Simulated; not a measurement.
# GaN (P6_3mc): Pb_Ga, q = +1, part 2 of 2

One charge state (+1) of a substitutional impurity in GaN (P6_3mc), run in a cell of 72 host atoms with 1 Ga taken out and 1 Pb put in.

Plane-wave PAW DFT, r2SCAN; relaxation and single points of a defect supercell at fixed charge in a uniform background.

So far: The starting structure; Relaxing the atoms, r2SCAN.

## Step 2: Relaxing the atoms, r2SCAN (continued)

Level of this step: plane-wave PAW DFT, r2SCAN; relaxation of all atoms of a defect supercell at fixed charge in a uniform background; PAW set soft_1.

Relaxation path:

```tsv
step	energy less that of the first step (eV)	largest force component (eV/Å)
1	0.0000	5.4640
2	-3.5196	2.0872
3	-4.4438	0.2624
4	-4.4677	0.4408
5	-4.4760	0.0643
6	-4.4764	0.0096
```

The atoms that moved most (Å, from the sites as typed, ahead of the random displacement, the mean shift of all atoms taken out):

```tsv
atom	dx	dy	dz	length
N40	-0.002	0.002	0.333	0.333
N35	0.225	-0.130	-0.121	0.287
N11	-0.216	-0.123	-0.113	0.273
N43	-0.001	0.248	-0.113	0.273
Ga33	0.042	-0.025	-0.077	0.091
Ga45	0.005	0.042	0.079	0.090
Ga13	-0.034	-0.025	0.078	0.089
Ga37	0.037	-0.022	0.076	0.087
```

The largest force component ends at 0.0096 eV/Å, within the tolerance of 0.02 eV/Å. The energy fell by 4.48 eV, counted from the randomly displaced start.

Neighbours of Pb34 at the end:

```tsv
atom	distance (Å)
N43	2.224
N11	2.226
N35	2.249
N40	2.254
Ga42	3.220
Ga10	3.221
Ga66	3.222
Ga2	3.222
Ga58	3.224
Ga26	3.225
Ga13	3.238
Ga45	3.238
Ga37	3.243
N36	3.247
Ga41	3.279
Ga9	3.280
```

## Step 3: Single point

The relaxed structure is kept and the sampling changed to a 2×2×2 shifted mesh. This run also reports how far each state near the gap is spread, and the spin density at the nuclei.

The sampling is now a 2×2×2 shifted mesh.

qp1_M2.point/input.yaml

```yaml
crystal:
  checkpoint: "../qp1_M2.relax.run"
  host: checkpoint
total_charge: 1
basis:
  ecutwfc: 500
  xc_grid: 2
hamiltonian:
  xc: r2scan
  pseudopotentials: { kind: paw, paw: { folder: soft_1 } }
kpoints:
  mp_grid: { grid: [2, 2, 2], shift: [0.5, 0.5, 0.5] }
magnetization:
  spin_polarized: true
  initial_magnetization: 2
  spin_locking: { lock_magnetization: hard }
scf:
  occupations: { method: fermi_dirac, width: 0.01 }
  max_iter: 100
output:
  forces: true
  eigenvalues: true
  charged_corrections:
    epsilon: [5.83, 5.83, 6.02]
    static_epsilon: [10.1, 10.1, 11.19]
    defect_position: [0.444444, 0.555556, 0.499553]
  eigenstates: { localisation: true }
  populations: true
  efg: {}
checkpoint:
  read: "../qp1_M2.relax.run"
  write: "../qp1_M2.point.run"
  compress: false
  write_wavefunctions: false
  write_every: 100000
```

Command:

```bash
dft run input.yaml --threads 4 --pin off --max-ram 15073MiB --backend cpu --events-out ev --progress --plain --runs-dir out
```

Numbers of over 12 decimals in the logs are rounded to 6 here.

What it wrote:

```text
[...]
crystal.checkpoint: the structure is that of <dir>, a `relax` run, at its step 6: its result, under r2scan at a charge of 1 e; 72 atoms read, 0 with a starting moment; crystal.structure_sha256 for this input is
Pb: output.efg is read without spin–orbit coupling, which moves field gradients at and beside such atoms by some per cent and up to a factor of two; PAW files take it under magnetization.noncollinear and magnetization.spin_orbit
[...]
Crystal: 72 atoms, lattice volume = 818.845 Å³
Basis set: ecut = 500 eV, 20899 PW (Γ), exchange–correlation on 144×144×160 points (8 copies of the dense FFT grid, shifted against one another)
Bands: 397, of which v1, the nominal top of the filled ones, is band 324 counted from 1 (323 counted from 0)
Symmetry: 1 space group operations
[...]
k-points: 4 of 8 (time reversal used)
[...]
Stability of the state it starts from, as read at its close in the collinear treatment: not read, because the mixer in use, unlike msr1, does not test its closes by its own steps (another_mixer); its run was given moments
Starting moments: Σ|m| = 2 μB on 72 of 72 sites; this step starts from the density that it was given
[...]
SCF iter  11: F=-158487.472347 eV  HF=-158487.472347 eV  |F-HF|=2.21e-8  |Δ(HF+E_count)|=   5.97e-8  Δρ=1.65e-6 (↑1.58e-6 ↓1.65e-6)  dr2=4.73e-8  dr2_τ=4.34e-10  dr2_m=3.48e-10  M=2.000 μB ∫|m|=2.387 μB  ethr=1.54e-11  ⟨swp⟩=4.2  Hψ=10145  notcnv=0
SCF 1 converged in 11 iterations: F = -158487.472347 eV  dr2 = 4.73e-8
[...]
this state was not tested for a lower state beside it, because the mixer in use, unlike msr1, does not test its closes by its own steps (another_mixer; see scf.mixing.algorithm and scf.lower_state_search)
SCF converged after 11 iterations
Magnetization: 2.0000 μB (325.0000 up, 323.0000 down)
Absolute magnetization: 2.3336 μB (∫|ρ↑−ρ↓|, with the PAW one-centre terms)
[...]
Per-site moments (μB) at R_I (Å): [(0.000785412, 0.799835), (0.00140022, 0.788270), (0.023045, 0.801005), [... 69 left out ...]
Free energy (F): -158487.472347 eV
[...]
Internal energy: -158487.469816 eV  (E = F + TS)
E sigma→0 (E₀):  -158487.471081 eV
Entropy (-TS):   -0.002531 eV (-0.035 meV/atom)
Fermi energy:    10.588252 (↑ 12.378833, ↓ 9.501649) eV
[...]
--- Forces (eV/Å), atoms counted from 1 ---
  atom   1  Ga     0.01007410     0.02363220     0.00637571
  atom   2  Ga     0.10164912    -0.05675245    -0.01600882
  [... 8 atoms left out ...]
  atom  11  N     -0.00682655     0.09435240     0.02488399
  [... 14 atoms left out ...]
  atom  26  Ga     0.17868635     0.01257498    -0.09734110
  [... 7 atoms left out ...]
  atom  34  Pb     0.21845984    -0.14127944    -0.12896250
  atom  35  N     -0.24772719     0.14422691     0.12473842
  atom  36  N      0.01178780    -0.01607034    -0.01673052
  [... 3 atoms left out ...]
  atom  40  N      0.05454483    -0.03400615     0.08005029
  [... 1 atom left out ...]
  atom  42  Ga     0.11396575     0.06088207    -0.07911323
  atom  43  N     -0.08416511    -0.02321999     0.02524742
  [... 14 atoms left out ...]
  atom  58  Ga     0.08823810    -0.17403123    -0.10611171
  [... 7 atoms left out ...]
  atom  66  Ga     0.10500176    -0.06500995    -0.01986979
  [... 6 atoms left out ...]
  max |Σ_I F_I| component: 1.40e-2 eV/Å
--- PAW observables at the nuclei: V_zz in 10²¹ V/m², potentials from the cell's mean, atoms counted from 1 ---
  [... 20 lines on atoms farther from the defect left out ...]
  atom  11  N  V_zz =    +0.286786   η = 0.7546   by run symmetry: allowed
            electrostatic potential = -518.458045 V   contact ρ = 1413.652237 e/Å³   contact ρ_s (e/Å³): all electrons +1.071872, valence +1.315329
  [... 28 lines on atoms farther from the defect left out ...]
  atom  26  Ga V_zz =    -2.001797   η = 0.2148   by run symmetry: allowed
[...]
atom  34  Pb V_zz =    +1.687425   η = 0.3481   by run symmetry: allowed
[...]
atom  35  N  V_zz =    -0.293317   η = 0.2953   by run symmetry: allowed
[...]
atom  36  N  V_zz =    -0.492000   η = 0.8107   by run symmetry: allowed
[...]
atom  40  N  V_zz =    -0.455044   η = 0.5220   by run symmetry: allowed
[...]
atom  42  Ga V_zz =    -1.974115   η = 0.2127   by run symmetry: allowed
[...]
atom  43  N  V_zz =    +0.285667   η = 0.7594   by run symmetry: allowed
[...]
atom  58  Ga V_zz =    -2.000474   η = 0.1734   by run symmetry: allowed
[...]
atom  66  Ga V_zz =    -1.877730   η = 0.6880   by run symmetry: allowed
[...]
F Makov-Payne    = n/a  (the rows are of the electrons' constant alone; dft place-levels tells what screens the charge)
[...]
--- Band table (eV; the first three rows and the last of 8) ---
[...]
[... further k-points left out ...]
--- Löwdin populations: 72 sites ---
  site symbol       q [e]    m [muB]
     0     Ga     12.1355    -0.0047
     1     Ga     12.1535    -0.0073
  [... 8 atoms left out ...]
    10      N      5.7985     0.2376
  [... 14 atoms left out ...]
    25     Ga     12.1546    -0.0071
  [... 7 atoms left out ...]
    33     Pb     12.8846     0.1638
    34      N      5.7992     0.2351
    35      N      5.8022     0.0389
  [... 3 atoms left out ...]
    39      N      5.8050     0.2629
  [... 1 atom left out ...]
    41     Ga     12.1547    -0.0072
    42      N      5.7988     0.2366
  [... 14 atoms left out ...]
    57     Ga     12.1548    -0.0071
  [... 7 atoms left out ...]
    65     Ga     12.1535    -0.0072
  [... 6 atoms left out ...]
  spilling = 0.001810 (of n_electrons = 648.000000)
```

It took 7 min on 4 threads of Arm Neoverse V2, shared host; peak memory 8.1 GiB; 26 min of CPU time.

Reading the cycles: dr2 is the Hartree energy of the density residual (eV), the measure of convergence; HF is the Harris–Foulkes estimate of the energy, which meets the free energy F at convergence.

Under r2SCAN at a 2×2×2 shifted mesh the largest force component on this structure is 0.25 eV/Å, so it isn't at rest in these settings.

States next to the filling edge at the first k-point, on the run's own zero (eigenstates.tsv). The participation number counts the atoms that a state is spread over, of 72; bands count from 0.

```tsv
spin	band	energy (eV)	occupation	participation	largest share on	share
down	318	9.090	1.00	41.9	N7	0.04
down	319	9.124	1.00	42.3	N11	0.05
down	320	9.157	1.00	42.1	N11	0.05
down	321	9.201	1.00	42.7	N27	0.04
down	322	9.388	1.00	44.0	N40	0.05
down	323	9.476	0.93	33.6	N35	0.08
down	324	12.509	0.00	7.9	Pb34	0.21
down	325	13.658	0.00	67.2	Pb34	0.02
down	326	14.297	0.00	57.7	Pb34	0.03
down	327	14.375	0.00	54.9	Pb34	0.04
down	328	14.595	0.00	65.5	Pb34	0.04
up	319	9.018	1.00	40.6	N59	0.05
up	320	9.062	1.00	43.4	N60	0.04
up	321	9.093	1.00	45.7	N15	0.04
up	322	9.289	1.00	48.2	N60	0.03
up	323	9.360	1.00	46.9	N27	0.04
up	324	11.675	1.00	7.2	Pb34	0.22
up	325	13.587	0.00	67.3	Pb34	0.02
up	326	14.207	0.00	50.2	Pb34	0.06
up	327	14.284	0.00	48.3	Pb34	0.07
up	328	14.534	0.00	61.8	Pb34	0.05
up	329	14.654	0.00	63.3	Pb34	0.03
```

Valence electrons by atom (Löwdin), nearest atoms first, with the excess over far atoms of the same element, which can also hold differences between inequivalent host sites (the log counts sites from 0):

```tsv
atom	distance from the centre (Å)	electrons	excess
Pb34	0.04	12.885	-
N43	2.21	5.799	-0.008
N11	2.22	5.798	-0.008
N35	2.23	5.799	-0.007
N40	2.29	5.805	-0.002
N36	3.21	5.802	-0.004
Ga58	3.22	12.155	0.019
Ga66	3.22	12.153	0.017
```

The largest moments in the atoms' spheres: N40 0.21, N11 0.19, N43 0.19, N35 0.19, Pb34 0.09, N51 0.05 μB.

Isotropic hyperfine couplings from the contact spin densities (Fermi contact term with core polarisation, no dipolar part), the largest:

```tsv
atom	isotope	distance from the centre (Å)	contact spin density (e/Å³)	A (MHz)
Pb34	207Pb	0.04	175	12277.5
N40	14N	2.29	1.29	31.0
Ga2	69Ga	3.23	-0.359	-28.6
Ga66	69Ga	3.22	-0.357	-28.5
Ga13	69Ga	3.27	-0.350	-27.9
Ga45	69Ga	3.27	-0.350	-27.9
Ga37	69Ga	3.27	-0.350	-27.9
Ga10	69Ga	3.23	-0.347	-27.7
Ga42	69Ga	3.22	-0.345	-27.5
Ga9	69Ga	3.25	-0.345	-27.5
```

From the caveats of place-levels on the r2SCAN run of this state at a 2×2×2 shifted mesh, each cut to its opening words:

- charge +1 (2 μB): it parts from the run at its places by a charge that spreads by about 3.1 Å along one vector (1.4 Å or more is wide), by its potential at epsilon [5.83, 5.83, [...]
- charge +1 (2 μB): its displacements don't fall off away from the defect: farther atoms stand 0.018 Å off the host's places
- charge +1 (2 μB): its moments are held at its close (magnetization.spin_locking), by a field of 1.087 eV a Bohr magneton, and its energy and levels are of the state that this [...]
- charge +1 (2 μB): flagged: stability check not made

## Step 4: What came out

| Item | Value |
| --- | --- |
| charge | +1 |
| total moment | 2.00 μB, locked in the input |
| energy over the lowest state of this charge, uncorrected | 2.46 eV |
| energy gained in the first finished relaxation of this state as set up | 4.48 eV, from the randomly displaced start |
| largest displacement from the ideal sites | 0.33 Å |
| neighbours of Pb34 | N 2.22, N 2.23, N 2.25, N 2.25, Ga 3.22, Ga 3.22, Ga 3.22, Ga 3.22, Ga 3.22, Ga 3.23, Ga 3.24, Ga 3.24, Ga 3.24, N 3.25 Å |
| correction by place-levels, image charge and alignment (r2SCAN) | 0.36 eV |
| move of Pb34 off its site | 0.03 Å |
| states at the filling edge | filled in part |
| largest moment in an atom's sphere | 0.21 μB on N40 |

In words: At charge +1 the cell relaxes by 4.48 eV from its start (a figure that depends in part on that start) in its first finished relaxation; after the last one (r2SCAN) atoms stand up to 0.33 Å from the ideal sites. place-levels (r2SCAN) holds charge +1 at 0 μB (lowest) and 2 μB (2.38 eV over the lowest), and puts (+1/0) at 2.12 eV above the valence top, with a gap of 2.35 eV. Another run of this charge, with another spin or start, lies 2.46 eV lower under r2SCAN at a 2×2×2 shifted mesh, so this is not the ground state. The energy fell by 4.476 eV from the randomly displaced start; against the sites as typed, N40 ends farthest off, by 0.33 Å, once the mean shift is taken out. Under r2SCAN at a 2×2×2 shifted mesh, some levels at the filling edge are filled in part, under a smearing of 0.01 eV. Keep in mind: r2SCAN makes the gap too small and tends to spread out bound carriers; spin–orbit coupling, which can matter with heavy atoms, is left out; force components of up to 0.25 eV/Å remain in a run at the final settings.

[Logs are printed without paths, hosts, clocks, repeated set-up lines and the standing remarks that a program may print on its own settings, such as how far it seeks lower states.]

[Hosts, paths, dates, database ids (printed as entryN), source tags and the programs' standing remarks are cut or masked in the printed files.]

[A defect's name tells the site on which it was built; relaxed atoms can leave that site.]

[For some hosts the program warned that the k-mesh of the response run may be too coarse for force constants and the static dielectric constant; such warnings are not shown here.]
